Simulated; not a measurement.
## Debugging a many-body input for CdWO4 (P2/c)

A first try at the G0W0 gap of CdWO4 (P2/c), what the program said, and an input that works.

Main program and level: unnamed code; G0W0 on LDA, plane waves, PAW.

**1. The starting structure**

Symmetry: P2/c, No. 13, monoclinic system. Conventional cell: a = 5.040 Å, b = 5.870 Å, c = 5.084 Å, α = 90.00°, β = 91.48°, γ = 90.00°. Cd has 6 O at 2.20 to 2.43 Å nearest. W has 6 O at 1.78 to 2.15 Å nearest. Nearest to O lie 2 W at 1.92 to 2.15 Å and 1 Cd at 2.20 Å. Nearest to O lie 1 W at 1.78 Å and 2 Cd at 2.28 to 2.43 Å. Farther neighbours and most contacts between anions are not listed.

As a file:

```cif
data_structure
_symmetry_space_group_name_H-M 'P2/c'
_symmetry_Int_Tables_number 13
_cell_length_a 5.0400
_cell_length_b 5.8701
_cell_length_c 5.0841
_cell_angle_alpha 90.000
_cell_angle_beta 91.476
_cell_angle_gamma 90.000
_cell_volume 150.36
loop_
_atom_site_label
_atom_site_type_symbol
_atom_site_symmetry_multiplicity
_atom_site_Wyckoff_symbol
_atom_site_fract_x
_atom_site_fract_y
_atom_site_fract_z
_atom_site_occupancy
Cd1 Cd 2 f 0.50000 0.69729 0.25000 1
W1 W 2 e 0.00000 0.17855 0.25000 1
O1 O 4 g 0.20180 0.09550 0.95040 1
O2 O 4 g 0.24200 0.37030 0.38390 1
```

The cell and positions come from the Crystallography Open Database and are kept as given unless a step says otherwise. Spin-orbit coupling is left out unless a step names it. The default PAW set here is soft_2. Its files were made with PBE.

**2. First try**

Input file input.yaml:

```yaml
crystal:
  lattice:
    - [5.04, 0.0, 0.0]
    - [0.0, 5.8701, 0.0]
    - [-0.1309573182, 0.0, 5.0824131071]
  atoms:
    - { symbol: Cd, position: [0.5, 0.69729, 0.25] }
    - { symbol: Cd, position: [0.5, 0.30271, 0.75] }
    - { symbol: W, position: [0.0, 0.17855, 0.25] }
    - { symbol: W, position: [0.0, 0.82145, 0.75] }
    - { symbol: O, position: [0.2018, 0.0955, 0.9504] }
    - { symbol: O, position: [0.7982, 0.0955, 0.5496] }
    - { symbol: O, position: [0.7982, 0.9045, 0.0496] }
    - { symbol: O, position: [0.2018, 0.9045, 0.4504] }
    - { symbol: O, position: [0.242, 0.3703, 0.3839] }
    - { symbol: O, position: [0.758, 0.3703, 0.1161] }
    - { symbol: O, position: [0.758, 0.6297, 0.6161] }
    - { symbol: O, position: [0.242, 0.6297, 0.8839] }
kpoints:
  mp_grid: { grid: [2, 2, 2] }
hamiltonian:
  xc: lda
scf:
  occupations: { method: fixed }
gw:
  n_empty_bands: 4
  ecut_chi: 40
  qp_bands: [v4, c4]
  qp_kpoints: band_edges
  screening: { model: contour_deformation }
```

Started as:

```console
$ dft run input.yaml --threads 4 --pin off --max-ram 18432MiB --backend cpu --events-out ev --progress --plain --runs-dir out
```

Numbers of over 12 decimals in the logs are rounded to 6 here.

The program printed:

```text
Engine: dft, aarch64-unknown-linux-gnu
Pseudopotentials: kind: paw
Pseudopotential: Cd, paw, valence charge 20, recommended cutoff 420 eV (normal), Cd.paw
Pseudopotential: W, paw, valence charge 14, recommended cutoff 420 eV (normal), W.paw
Pseudopotential: O, paw, valence charge 6, recommended cutoff 420 eV (normal), O.paw
Functional definition: SPW92
  exchange = slater_x
  correlation = pw_c
Crystal: 12 atoms, lattice volume = 150.365 Å³
Basis set: ecut = 420 eV, 2943 PW (Γ)
Bands: 70, of which v1, the nominal top of the filled ones, is band 58 counted from 1 (57 counted from 0)
Symmetry: 4 space group operations
Space group: P2/c (ITA 13), of the structure as read, at distance tolerance 5.3e-5 Å
k-points: 8
Non-local potential: Cd, projectors of the file, l = 0: 3, l = 1: 2, l = 2: 2, l = 3: 1
Non-local potential: W, projectors of the file, l = 0: 3, l = 1: 2, l = 2: 2, l = 3: 1
Non-local potential: O, projectors of the file, l = 0: 2, l = 1: 2, l = 2: 1
PAW form: soft (Blöchl's): semilocal exchange-correlation on the pseudo side does not see the compensation charge
PAW frozen core: Cd, regenerated for the run's functional, and the local potential with it (the file was generated under x = pbe(κ = 0.804, μ = 0.219515), c = pbe(β = 0.066725))
PAW frozen core: W, regenerated for the run's functional, and the local potential with it (the file was generated under x = pbe(κ = 0.804, μ = 0.219515), c = pbe(β = 0.066725))
PAW frozen core: O, regenerated for the run's functional, and the local potential with it (the file was generated under x = pbe(κ = 0.804, μ = 0.219515), c = pbe(β = 0.066725))
PAW one-centre angular grid: Cd, 590 points (default); XC on 64 Gauss nodes
PAW one-centre angular grid: W, 590 points (default); XC on 64 Gauss nodes
PAW one-centre angular grid: O, 110 points (default); XC on 64 Gauss nodes
Initial density: superposition of atomic densities (neutral atoms: chi_scale 0, normalization atom), corrected by the library's trained network
Initial wavefunctions: pseudopotential atomic-orbital guess
Functional: x = slater, c = lda
SCF iter   1: F=—  HF=-40940.144297 eV  |F-HF|=—  |Δ(HF+E_count)|=         —  Δρ=2.14e-2  dr2=6.46e-1  ethr=1.77e-3  ⟨swp⟩=4.8  Hψ=1897  notcnv=0  defer=72
preconditioner: auto → Resta (q_TF=auto, 2.613 Å⁻¹)  ε∞=6.7  [insulator: Δε(μ)=2.733 eV  Ē_g=11.633 eV  n_scr=40 (ndim 8)  ℏωp=27.8 eV  f_vac=0.057  ε∞_Penn≈6.7]
SCF iter   2: F=—  HF=-40940.012421 eV  |F-HF|=—  |Δ(HF+E_count)|=   1.32e-1  Δρ=7.18e-3  dr2=7.34e-2  ethr=5.57e-4  ⟨swp⟩=2.0  Hψ=870  notcnv=0  defer=68
SCF iter   3: F=—  HF=-40939.999232 eV  |F-HF|=—  |Δ(HF+E_count)|=   1.32e-2  Δρ=2.83e-3  dr2=1.01e-2  ethr=6.33e-5  ⟨swp⟩=2.0  Hψ=800  notcnv=0  defer=77
SCF iter   4: F=—  HF=-40939.996768 eV  |F-HF|=—  |Δ(HF+E_count)|=   2.46e-3  Δρ=1.25e-3  dr2=2.29e-3  ethr=8.72e-6  ⟨swp⟩=2.0  Hψ=777  notcnv=0  defer=79
SCF iter   5: F=—  HF=-40939.996372 eV  |F-HF|=—  |Δ(HF+E_count)|=   3.95e-4  Δρ=3.62e-4  dr2=1.46e-4  ethr=1.97e-6  ⟨swp⟩=2.0  Hψ=800  notcnv=0  defer=80
SCF iter   6: F=—  HF=-40939.996378 eV  |F-HF|=—  |Δ(HF+E_count)|=   5.97e-6  Δρ=1.09e-4  dr2=1.54e-5  ethr=1.26e-7  ⟨swp⟩=2.0  Hψ=709  notcnv=0  defer=41
SCF iter   7: F=—  HF=-40939.996384 eV  |F-HF|=—  |Δ(HF+E_count)|=   6.01e-6  Δρ=2.99e-5  dr2=1.45e-6  ethr=1.33e-8  ⟨swp⟩=2.2  Hψ=836  notcnv=0  defer=40
SCF iter   8: F=-40939.996385 eV  HF=-40939.996385 eV  |F-HF|=3.59e-9  |Δ(HF+E_count)|=   6.50e-7  Δρ=5.78e-6  dr2=7.94e-8  ethr=8.62e-11  ⟨swp⟩=9.1  Hψ=2114  notcnv=0
SCF 1 converged in 8 iterations: F = -40939.996385 eV  dr2 = 7.94e-8
[...]
NSCF: frozen V_eff on 8 k-points
G₀W₀ screening: q 1/8
[... further progress lines ...]
NSCF: frozen V_eff on 1 k-points
NSCF: frozen V_eff on 1 k-points
SCF converged after 8 iterations
Free energy (F): -40939.996385 eV
Harris-Foulkes:  -40939.996385 eV  (|F-HF|=3.59e-9)
[...]
k-point 0: bands = [... 54 lower, 8.0818, 8.2011, 8.4089, 8.4624, 12.0874, 12.5377, 12.5466, 12.7008, ... 8 higher]
  k-point 1: bands = [... 54 lower, 8.1657, 8.1657, 8.5992, 8.5992, 12.1256, 12.1256, 12.6062, 12.6062, ... 8 higher]
  k-point 2: bands = [... 54 lower, 7.9171, 8.0199, 8.1479, 8.7264, 11.7005, 12.5900, 12.5935, 12.9288, ... 8 higher]
  k-point 7: bands = [... 54 lower, 7.8850, 7.8850, 8.2786, 8.2786, 12.4243, 12.4243, 12.6612, 12.6612, ... 8 higher]
--- G₀W₀: contour deformation, 6 samples at zero and on the imaginary axis and 1 off it, 8 q-points, 4 empty bands' worth ---
  eigenvalues of the whole cell's RPA ε∞ on this k-mesh (on a slab, of 1 + 4πα/V) = 2.5027, 2.7479, 2.8675; static W/v taken at q = 0 is 0.367459
  gw.qp_kpoints: band_edges: 8 of 8 stored k-points solved, in 1 pass; an edge of the gap read off the rows below is read off those points alone
  `?` marks the rows in doubt; gw_qp.tsv's column doubts and the gw_qp event give each row's grounds
    ik  band        ε_KS         Σx   Σc(E_QP)       V_xc       Z   E_QP_lin       E_QP  E_QP is
     0    55      8.0818   -26.1817     3.9223   -21.1071  0.7040     6.8668     6.9295  root
     0    56      8.2011   -25.7567     3.8850   -20.7856  0.7058     7.0603     7.1150  root
     0    57      8.4089   -26.1068     3.9814   -21.0215  0.7071     7.2512     7.3050  root
     0    58      8.4624   -27.4076     3.6579   -22.6721  0.7324     7.3391     7.3847  root
     0    59     12.0874   -14.8928    -2.5257   -20.2971  0.7981    15.4295    14.9660  root ?
     0    60     12.5377   -16.0901    -3.0219   -21.9410  0.7734    15.8337    15.3667  root ?
     0    61     12.5466   -15.2858    -2.7696   -20.7856  0.7778    15.6642    15.2768  root ?
     0    62     12.7008   -16.4098    -3.0119   -22.1623  0.7641    15.8609    15.4412  root ?
     1    55      8.1657   -25.7830     3.8716   -20.8917  0.7062     7.0993     7.1459  root
     1    56      8.1657   -25.7830     3.8716   -20.8917  0.7062     7.0993     7.1459  root
     1    57      8.5992   -27.6574     3.6660   -22.9255  0.7318     7.4902     7.5333  root
     1    58      8.5992   -27.6574     3.6660   -22.9255  0.7318     7.4902     7.5333  root
     1    59     12.1256   -14.3200    -2.7382   -19.9311  0.8003    15.4739    14.9984  root ?
     1    60     12.1256   -14.3200    -2.7382   -19.9311  0.8003    15.4739    14.9984  root ?
     1    61     12.6062   -16.2973    -2.9613   -22.0345  0.7677    15.8120    15.3821  root ?
     1    62     12.6062   -16.2973    -2.9613   -22.0345  0.7677    15.8120    15.3821  root ?
     2    55      7.9171   -25.9385     3.9860   -20.8031  0.6976     6.7022     6.7678  root
     2    56      8.0199   -26.9102     3.7283   -22.1045  0.7147     6.8939     6.9426  root
     2    57      8.1479   -25.7652     4.0294   -20.6673  0.7005     7.0266     7.0794  root
     2    58      8.7264   -27.6088     3.7100   -22.7510  0.7331     7.5269     7.5786  root
     2    59     11.7005   -14.9811    -2.8744   -20.7116  0.7885    14.9991    14.5566  root ?
     2    60     12.5900   -14.1986    -2.8539   -19.9450  0.7958    16.0086    15.4826  root ?
     2    61     12.5935   -16.2385    -2.9793   -22.1456  0.7831    16.1247    15.5213  root ?
     2    62     12.9288   -16.8824    -3.0830   -22.7142  0.7608    16.1084    15.6775  root ?
     3    55      8.0808   -26.8860     3.8039   -21.9796  0.7147     6.9255     6.9782  root
     3    56      8.0808   -26.8860     3.8039   -21.9796  0.7147     6.9255     6.9782  root
[...]
3    59     12.0927   -15.1115    -2.8951   -20.8366  0.7843    15.3588    14.9226  root ?
     3    60     12.0927   -15.1115    -2.8951   -20.8366  0.7843    15.3588    14.9226  root ?
[...]
6    58      8.3278   -26.4233     4.0109   -21.1858  0.7078     7.0304     7.1012  root
[...]
6    62     12.8437   -14.2649    -2.5001   -20.0335  0.8062    16.3909    16.1122  root ?
     7    55      7.8850   -26.1582     3.8395   -21.2569  0.7108     6.7708     6.8233  root
     7    56      7.8850   -26.1582     3.8395   -21.2569  0.7108     6.7708     6.8233  root
     7    57      8.2786   -26.5212     3.8387   -21.5836  0.7149     7.1272     7.1798  root
     7    58      8.2786   -26.5212     3.8387   -21.5836  0.7149     7.1272     7.1798  root
     7    59     12.4243   -15.9790    -3.0201   -21.7069  0.7658    15.5201    15.1321  root ?
     7    60     12.4243   -15.9790    -3.0201   -21.7069  0.7658    15.5201    15.1321  root ?
     7    61     12.6612   -15.1838    -2.8955   -20.9631  0.7897    16.0611    15.5449  root ?
     7    62     12.6612   -15.1838    -2.8955   -20.9631  0.7897    16.0611    15.5449  root ?
[key lines of the parts left out:]
Fermi energy:    8.726417 eV
```

Elapsed: 11 s, on 4 threads of Arm Neoverse V1, shared host; peak memory 0.51 GiB.

**What went wrong?**

The run ended normally, though the input holds a fault or crude settings.

The fault: four empty bands in G0W0. The sums over empty states are cut off almost at the gap, so screening and correlation are far from complete.

It printed a gap of 6.98 eV, which is an artefact of the settings.

**3. A better input**

Now the one-shot GW correction: screening in the RPA, then the self-energy of the levels asked for.

input.yaml, as its differences from that of step 2:

```diff
@@ -19,3 +19,3 @@
 kpoints:
-  mp_grid: { grid: [2, 2, 2] }
+  mp_grid: { grid: [4, 2, 4] }
 hamiltonian:
@@ -25,4 +25,4 @@
 gw:
-  n_empty_bands: 4
-  ecut_chi: 40
+  n_empty_bands: 321
+  ecut_chi: 96
   qp_bands: [v4, c4]
```

The program printed:

```text
[...]
Crystal: 12 atoms, lattice volume = 150.365 Å³
Basis set: ecut = 420 eV, 2943 PW (Γ)
Bands: 70, of which v1, the nominal top of the filled ones, is band 58 counted from 1 (57 counted from 0)
[... 1 set-up line as in the run before ...]
[...]
k-points: 20 of 32
[...]
SCF iter   1: F=—  HF=-40940.150740 eV  |F-HF|=—  |Δ(HF+E_count)|=         —  Δρ=2.13e-2  dr2=6.39e-1  ethr=1.77e-3  ⟨swp⟩=4.8  Hψ=4810  notcnv=0  defer=189
[...]
SCF iter   8: F=-40940.003535 eV  HF=-40940.003535 eV  |F-HF|=1.40e-9  |Δ(HF+E_count)|=   6.49e-7  Δρ=6.18e-6  dr2=8.84e-8  ethr=8.62e-11  ⟨swp⟩=8.6  Hψ=5199  notcnv=0
SCF 1 converged in 8 iterations: F = -40940.003535 eV  dr2 = 8.84e-8
[...]
NSCF: frozen V_eff on 20 k-points
G₀W₀ screening: q 1/20
[... further progress lines ...]
[...]
SCF converged after 8 iterations
Free energy (F): -40940.003535 eV
[...]
0    55      8.0815   -26.1448     4.7655   -21.1117  0.7343     7.8127     7.8139  root
     0    56      8.1989   -25.6624     4.6686   -20.7777  0.7345     7.9821     7.9829  root
     0    57      8.4076   -26.0435     4.7884   -21.0226  0.7339     8.1742     8.1751  root
     0    58      8.4604   -27.3092     4.4277   -22.6821  0.7510     8.2604     8.2610  root
     0    59     12.0849   -14.9590    -4.0274   -20.2989  0.7839    13.4204    13.3974  root
     0    60     12.5334   -16.1492    -4.3980   -21.9429  0.7734    13.9604    13.9291  root
     0    61     12.5439   -15.4177    -4.1342   -20.8523  0.7765    13.8700    13.8444  root
     0    62     12.6949   -16.4518    -4.2970   -22.1633  0.7673    14.1436    14.1095  root
[...]
19    59     12.4191   -16.0262    -4.3300   -21.7078  0.7728    13.8001    13.7707  root
    19    60     12.4191   -16.0262    -4.3300   -21.7078  0.7728    13.8001    13.7707  root
    19    61     12.6578   -15.2865    -4.3539   -20.9702  0.7809    14.0147    13.9876  root
    19    62     12.6578   -15.2865    -4.3539   -20.9702  0.7809    14.0147    13.9876  root
[key lines of the parts left out:]
Fermi energy:    8.722883 eV
```

Run time: 7 min. Hardware: 4 threads; peak memory 1.6 GiB.

This step gave:

- bands summed: 379
- RPA ε∞ on this mesh (eigenvalues): 4.721, 5.057, 5.273
- plane waves in the screening matrix: 313
- q-points in the mesh: 32
- G0W0 gap on the mesh: 4.449 eV
- k of the valence top: 0, -0.5, 0
- k of the conduction bottom: 0, -0.5, 0
- starting gap on the mesh: 2.974 eV
- Z at the valence top: 0.7493
- Z at the conduction bottom: 0.7886
- least direct G0W0 gap on the computed points: 4.449 eV

The gap on the mesh goes from 2.97 eV to 4.45 eV, a correction of +1.47 eV. Between the two edge states, bare exchange in place of the xc potential would open the gap by 10.37 eV, and correlation takes back 8.89 eV.

**4. Outcome**

```
first try  : converged after 11 s
better run : G0W0 gap on the mesh 4.45 eV (4×2×4 mesh, 321 empty bands, screening to 96 eV)
```

The second run differs in: mesh, empty bands and screening cutoff (eV). Bands and cutoff are finite, so the gap is not at the basis limit. The miss can reach some tenths of an eV and take either sign; the mesh is an error of its own. The 4×2×4 mesh is coarse for this cell (its supercell is 12 Å along the shortest edge). The RPA ε∞ on it, from the LDA start, is 4.72, 5.06 and 5.27; such meshes misread the long-range screening, most where the gap is narrow. A d shell, filled or nearly so, lies near the gap. One-shot GW converges very slowly in bands there, not always from below, and on a semilocal start the gap tends to come out low; starts rich in exact exchange can overshoot instead. The many-body steps are scalar-relativistic: spin-orbit coupling is not in them.

[Paths, hosts, dates, memory and timing lines, banners, echoed tables and standing remarks are left out of the program output.]

[Logs are printed without paths, hosts, clocks, repeated set-up lines and the standing remarks that a program may print on its own settings, such as how far it seeks lower states.]

[Runs of the session that timed out or met a known fault of the program may be left out.]

[Cells called generated may have been cut or substituted from an entry of the Crystallography Open Database or the Materials Project.]

[Hosts, paths, dates, database ids (printed as entryN), source tags and the programs' standing remarks are cut or masked in the printed files.]
